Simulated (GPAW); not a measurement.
# A GW run on WSe2 (P6_3/mmc) in GPAW, with inputs changed

What do changed inputs do to GW on WSe2 (P6_3/mmc)?

Main program and level: GPAW 26.7.0; PBE and many-body steps on it, plane waves.

The database entry behind the starting cell differs from later determinations by our own check (a about 0.2 % long), so it need not match the best structure at ambient conditions.

## 1. Set-up

The structure is hexagonal, space group P6_3/mmc (No. 194). The conventional cell has a = 3.290 Å, b = 3.290 Å, c = 12.970 Å, α = 90.00°, β = 90.00°, γ = 120.00°. Nearest to W lie 6 Se at 2.53 Å. Se has 3 W at 2.53 Å nearest. Farther neighbours and most contacts between anions are not listed.

Structure file:

```cif
data_structure
_symmetry_space_group_name_H-M 'P 1'
_symmetry_Int_Tables_number 1
_cell_length_a 3.2900
_cell_length_b 3.2900
_cell_length_c 12.9700
_cell_angle_alpha 90.000
_cell_angle_beta 90.000
_cell_angle_gamma 120.000
_cell_volume 121.58
loop_
_atom_site_label
_atom_site_type_symbol
_atom_site_fract_x
_atom_site_fract_y
_atom_site_fract_z
_atom_site_occupancy
W1 W 0.33333 0.66667 0.25000 1
W2 W 0.66667 0.33333 0.75000 1
Se3 Se 0.33333 0.66667 0.62100 1
Se4 Se 0.66667 0.33333 0.12100 1
Se5 Se 0.33333 0.66667 0.87900 1
Se6 Se 0.66667 0.33333 0.37900 1
```

The cell and positions come from the Crystallography Open Database and are kept as given unless a step says otherwise. Spin-orbit coupling is left out unless a step names it.

## 2. Base

This step: GPAW 26.7.0; G0W0 on PBE, plane waves, PAW.

Now the one-shot GW correction: screening in the RPA, then the self-energy of the levels asked for.

Contents of run.py:

```python
import json
import numpy as np
from gpaw.mpi import world
from gpaw.response.g0w0 import G0W0

gw = G0W0('full.gpw',
    filename='gw',
    kpts=[0, 2, 4],
    bands=(24, 28),
    ecut=100,
    nbands=276,
    integrate_gamma='WS',
    mpa={'npoles': 4, 'wrange': [0, 40], 'varpi': 20.0, 'eta0': 0.01, 'eta_rest': 1.0, 'alpha': 1})
gw.calculate()
res = {mode: {k: v for k, v in r.items() if k != 'sigma_eskwn'}
       for mode, r in gw.all_results.items()}

if world.rank == 0:
    with open('result.json', 'w') as f:
        json.dump(res, f, default=lambda x: x.tolist())
```

Command:

```bash
$ mpirun -n 4 gpaw python run.py
```

Numbers of over 12 decimals in the logs are rounded to 6 here.

Output:

```text
Using integrator: PointIntegrator
FrequencyGridDescriptor(from 0.000+0.010j to 40.000+20.000j eV, 8 points)
Nonperiodic BCs:  [False False False]
Using integrator: PointIntegrator
FrequencyGridDescriptor(from 0.000+0.010j to 40.000+20.000j eV, 8 points)
Nonperiodic BCs:  [False False False]
  ___  _ _ _
 |   || | | |
 | | || | | |
 |__ ||_____|
 |___|

BZ k-points: Symmetries present (total): 12

  [... matrices ...]
36 k-points: 6 x 6 x 1 Monkhorst-Pack grid + [1/12,1/12,0.000000]
7 k-points in the irreducible part of the Brillouin zone
       k-points in crystal coordinates                weights
   0:     0.00000000    0.00000000    0.00000000          1/36
   1:     0.16666667    0.00000000    0.00000000          6/36
   2:     0.33333333   -0.16666667    0.00000000          6/36
   3:     0.33333333    0.00000000    0.00000000          6/36
   4:     0.33333333    0.33333333    0.00000000          2/36
   5:     0.50000000    0.33333333    0.00000000         12/36
   6:     0.50000000    0.50000000    0.00000000          3/36

Distributing spins, k-points and bands (1 x 3 x 4) over 4 processes
Number of blocks: 1

Quasi particle states:
k-points (IBZ indices): [0, 2, 4]
Band range: (24, 28)
  [... matrices ...]
Computational parameters:
Plane wave cut-off: 100 eV
Number of bands: 276
Coulomb cutoff: None
Broadening: 0.1 eV

fxc modes: GW
Kernel: RPA
Using multipole approximation:
  Number of poles: 4
  Energy range: Re(E[-1]) = 1.470 Hartree
  Imaginary range: Im(E[-1]) = 0.735 Hartree
  Imaginary shift: Im(E[1]) = 0.037 Hartree
  Imaginary Origin shift: Im(E[0])= 0.000 Hartree
Summing all q:

Calculating screened Coulomb potential
No Coulomb truncation
FrequencyGridDescriptor(from 0.000+0.010j to 40.000+20.000j eV, 8 points)
Removing empty qpoint cache files...

Calculating chi0 body with:
    Ground state adapter containing:
    Number of spins: 1
    Number of kpoints: 36
    Number of irreducible kpoints: 7
    Number of completely occupied states: 26
    Number of partially occupied states: 26
    Occupied states memory: 8.2265625 M / cpu

    Linear response parametrization:
    q_c: [1.3877787807814457e-17, 1.3877787807814457e-17, 0.0]
    Number of frequency points: 8
    Planewave cutoff: 100.0
    Number of bands: 276
    Number of planewaves: 291
    Broadening (eta): 1e-06
    comm.size: 4
    kncomm.size: 4
    blockcomm.size: 1

    Memory estimate of potentially large arrays:
        chi0_wGG: 10.337036 M / cpu
Integrating chi0 body.

Symmetries of q_c:
    Direct symmetries (Uq -> q): 12
    Indirect symmetries (TUq -> q): 0
In total 12 allowed symmetries.

  [... matrices ...]
7 groups of equivalent kpoints. 80.555556% reduction.

Integral kind: response function
Integrating chi0 head and wings.

Symmetries of q_c:
    Direct symmetries (Uq -> q): 12
    Indirect symmetries (TUq -> q): 0
In total 12 allowed symmetries.

  [... matrices ...]
7 groups of equivalent kpoints. 80.555556% reduction.

Integral kind: response function wings

Calculating chi0 body with:
    Ground state adapter containing:
    Number of spins: 1
    Number of kpoints: 36
    Number of irreducible kpoints: 7
    Number of completely occupied states: 26
    Number of partially occupied states: 26
[... the further q-points ...]

Results:
f:      Occupation numbers
eps:     KS-eigenvalues [eV]
vxc:     KS vxc [eV]
exx:     Exact exchange [eV]
sigma:   Self-energies [eV]
dsigma:  Self-energy derivatives
Z:       Renormalization factors
qp:      QP-energies [eV]

k-point 0 (0): (0.000, 0.000, 0.000)                GW
band       f     eps     vxc     exx   sigma  dsigma       Z      qp
                                                                   GW
  24   1.000   7.640 -15.898 -18.139   1.800  -0.297   0.771   7.300
  25   1.000   8.714 -18.769 -19.320   0.679  -0.321   0.757   8.810
  26   0.000  11.344 -18.203 -13.909  -3.644  -0.312   0.762  11.840
  27   0.000  11.344 -18.203 -13.909  -3.644  -0.312   0.762  11.840

k-point 1 (2): (0.333, -0.167, 0.000)                GW
band       f     eps     vxc     exx   sigma  dsigma       Z      qp
                                                                   GW
  24   1.000   7.563 -17.961 -19.279   1.350  -0.334   0.749   7.587
  25   1.000   7.603 -18.019 -19.358   1.352  -0.331   0.751   7.613
[...]
k-point 2 (4): (0.333, 0.333, 0.000)                GW
band       f     eps     vxc     exx   sigma  dsigma       Z      qp
                                                                   GW
[...]
25   1.000   8.504 -18.205 -18.716   0.606  -0.321   0.757   8.575
  26   0.000  10.028 -19.690 -15.623  -3.349  -0.329   0.752  10.568
  27   0.000  10.028 -19.690 -15.623  -3.349  -0.329   0.752  10.568
```

It took 5.1 min on 4 MPI ranks of Arm Neoverse V1, shared host; peak memory 1.9 GiB; 21 min of CPU time.

This step gave:

| Quantity | Value |
| --- | --- |
| G0W0 gap on the points computed | 1.232 eV |
| least direct G0W0 gap on the computed points | 1.993 eV |
| Z at the valence top | 0.7569 |
| Z at the conduction bottom | 0.7675 |
| starting gap on the mesh | 0.9662 eV |
| k of the valence top | 0, 0, 0 |
| k of the conduction bottom | 0.3333, -0.1667, 0 |

The gap on the mesh goes from 0.97 eV to 1.23 eV, a correction of +0.27 eV.

## 3. Number of poles

run.py, as its differences from that of step 2:

```diff
@@ -12,3 +12,3 @@
     integrate_gamma='WS',
-    mpa={'npoles': 4, 'wrange': [0, 40], 'varpi': 20.0, 'eta0': 0.01, 'eta_rest': 1.0, 'alpha': 1})
+    mpa={'npoles': 3, 'wrange': [0, 30], 'varpi': 20.0, 'eta0': 0.01, 'eta_rest': 1.0, 'alpha': 1})
 gw.calculate()
```

Command:

```bash
$ mpirun -n 4 gpaw python run.py
```

Output:

```text
Using integrator: PointIntegrator
FrequencyGridDescriptor(from 0.000+0.010j to 30.000+20.000j eV, 6 points)
Nonperiodic BCs:  [False False False]
Using integrator: PointIntegrator
FrequencyGridDescriptor(from 0.000+0.010j to 30.000+20.000j eV, 6 points)
Nonperiodic BCs:  [False False False]
  ___  _ _ _
 |   || | | |
 | | || | | |
 |__ ||_____|
 |___|

BZ k-points: Symmetries present (total): 12

  [... matrices ...]
36 k-points: 6 x 6 x 1 Monkhorst-Pack grid + [1/12,1/12,0.000000]
7 k-points in the irreducible part of the Brillouin zone
       k-points in crystal coordinates                weights
   0:     0.00000000    0.00000000    0.00000000          1/36
   1:     0.16666667    0.00000000    0.00000000          6/36
   2:     0.33333333   -0.16666667    0.00000000          6/36
   3:     0.33333333    0.00000000    0.00000000          6/36
   4:     0.33333333    0.33333333    0.00000000          2/36
   5:     0.50000000    0.33333333    0.00000000         12/36
   6:     0.50000000    0.50000000    0.00000000          3/36

Distributing spins, k-points and bands (1 x 3 x 4) over 4 processes
Number of blocks: 1

Quasi particle states:
k-points (IBZ indices): [0, 2, 4]
Band range: (24, 28)
  [... matrices ...]
Computational parameters:
Plane wave cut-off: 100 eV
Number of bands: 276
Coulomb cutoff: None
Broadening: 0.1 eV

fxc modes: GW
Kernel: RPA
Using multipole approximation:
  Number of poles: 3
  Energy range: Re(E[-1]) = 1.102 Hartree
  Imaginary range: Im(E[-1]) = 0.735 Hartree
  Imaginary shift: Im(E[1]) = 0.037 Hartree
  Imaginary Origin shift: Im(E[0])= 0.000 Hartree
Summing all q:

Calculating screened Coulomb potential
No Coulomb truncation
FrequencyGridDescriptor(from 0.000+0.010j to 30.000+20.000j eV, 6 points)
Removing empty qpoint cache files...

[...]
comm.size: 4
    kncomm.size: 4
    blockcomm.size: 1

    Memory estimate of potentially large arrays:
        chi0_wGG: 7.752777 M / cpu
Integrating chi0 body.

Symmetries of q_c:
    Direct symmetries (Uq -> q): 12
    Indirect symmetries (TUq -> q): 0
In total 12 allowed symmetries.

  [... matrices ...]
7 groups of equivalent kpoints. 80.555556% reduction.

Integral kind: response function
Integrating chi0 head and wings.

Symmetries of q_c:
    Direct symmetries (Uq -> q): 12
    Indirect symmetries (TUq -> q): 0
In total 12 allowed symmetries.

  [... matrices ...]
7 groups of equivalent kpoints. 80.555556% reduction.

Integral kind: response function wings

Calculating chi0 body with:
    Ground state adapter containing:
    Number of spins: 1
    Number of kpoints: 36
    Number of irreducible kpoints: 7
    Number of completely occupied states: 26
    Number of partially occupied states: 26
[... the further q-points ...]

Results:
f:      Occupation numbers
eps:     KS-eigenvalues [eV]
vxc:     KS vxc [eV]
exx:     Exact exchange [eV]
sigma:   Self-energies [eV]
dsigma:  Self-energy derivatives
Z:       Renormalization factors
qp:      QP-energies [eV]

k-point 0 (0): (0.000, 0.000, 0.000)                GW
band       f     eps     vxc     exx   sigma  dsigma       Z      qp
                                                                   GW
  24   1.000   7.640 -15.898 -18.139   1.812  -0.289   0.776   7.307
  25   1.000   8.714 -18.769 -19.320   0.737  -0.313   0.761   8.855
  26   0.000  11.344 -18.203 -13.909  -3.625  -0.300   0.769  11.859
[...]
k-point 1 (2): (0.333, -0.167, 0.000)                GW
band       f     eps     vxc     exx   sigma  dsigma       Z      qp
                                                                   GW
[...]
k-point 2 (4): (0.333, 0.333, 0.000)                GW
band       f     eps     vxc     exx   sigma  dsigma       Z      qp
                                                                   GW
[...]
26   0.000  10.028 -19.690 -15.623  -3.285  -0.323   0.756  10.619
  27   0.000  10.028 -19.690 -15.623  -3.285  -0.323   0.756  10.619
```

Elapsed: 4.3 min, on 4 MPI ranks; peak memory 1.9 GiB.

Numbers from this step:

```
G0W0 gap on the points computed              : 1.195 eV
least direct G0W0 gap on the computed points : 1.981 eV
Z at the valence top                         : 0.7615
Z at the conduction bottom                   : 0.7721
starting gap on the mesh                     : 0.9662 eV
k of the valence top                         : 0, 0, 0
k of the conduction bottom                   : 0.3333, -0.1667, 0
```

Against G0W0 in GPAW (6×6×1 mesh, 276 bands, screening to 100 eV, multipole), the gap moves by −0.036 eV.

## 4. The runs together

Times are wall times on 4 MPI ranks of Arm Neoverse V1, shared host, good to a factor of about two.

```
            run   mesh  bands  screening cutoff (eV)  DFT gap (eV)  gap on the mesh (eV)  direct (eV)     time
           base  6×6×1    276                    100         0.966                 1.232        1.993  5.1 min
number of poles  6×6×1    276                    100         0.966                 1.195        1.981  4.3 min
```

## 5. Results

```json
{"base": "1.232 eV", "number of poles": "1.195 eV", "known limits": "not at the basis limit; no spin-orbit coupling; coarse k mesh"}
```

What this shows: Number of poles: −0.036 eV against base. Bands and cutoff are finite, so the gap is not at the basis limit. The miss can reach some tenths of an eV and take either sign; the mesh is an error of its own. These stock PAW sets were not made for GW; the filled d or f shell of Se and W lies in the frozen core, which bears on start and correction. In the G0W0 runs levels were corrected at 3 k points alone, so a gap called «on the mesh» is the least over those, and an edge elsewhere would be missed. The 6×6×1 mesh is coarse for this cell, which bears on the long-range parts of exchange and screening. The many-body steps are scalar-relativistic: spin-orbit coupling is not in them.

[Paths, hosts, dates, memory and timing lines, banners, echoed tables and standing remarks are left out of the program output.]

[Logs are printed without paths, hosts, clocks, repeated set-up lines and the standing remarks that a program may print on its own settings, such as how far it seeks lower states.]

[Runs of the session that timed out or met a known fault of the program may be left out.]

[Hosts, paths, dates, database ids (printed as entryN), source tags and the programs' standing remarks are cut or masked in the printed files.]
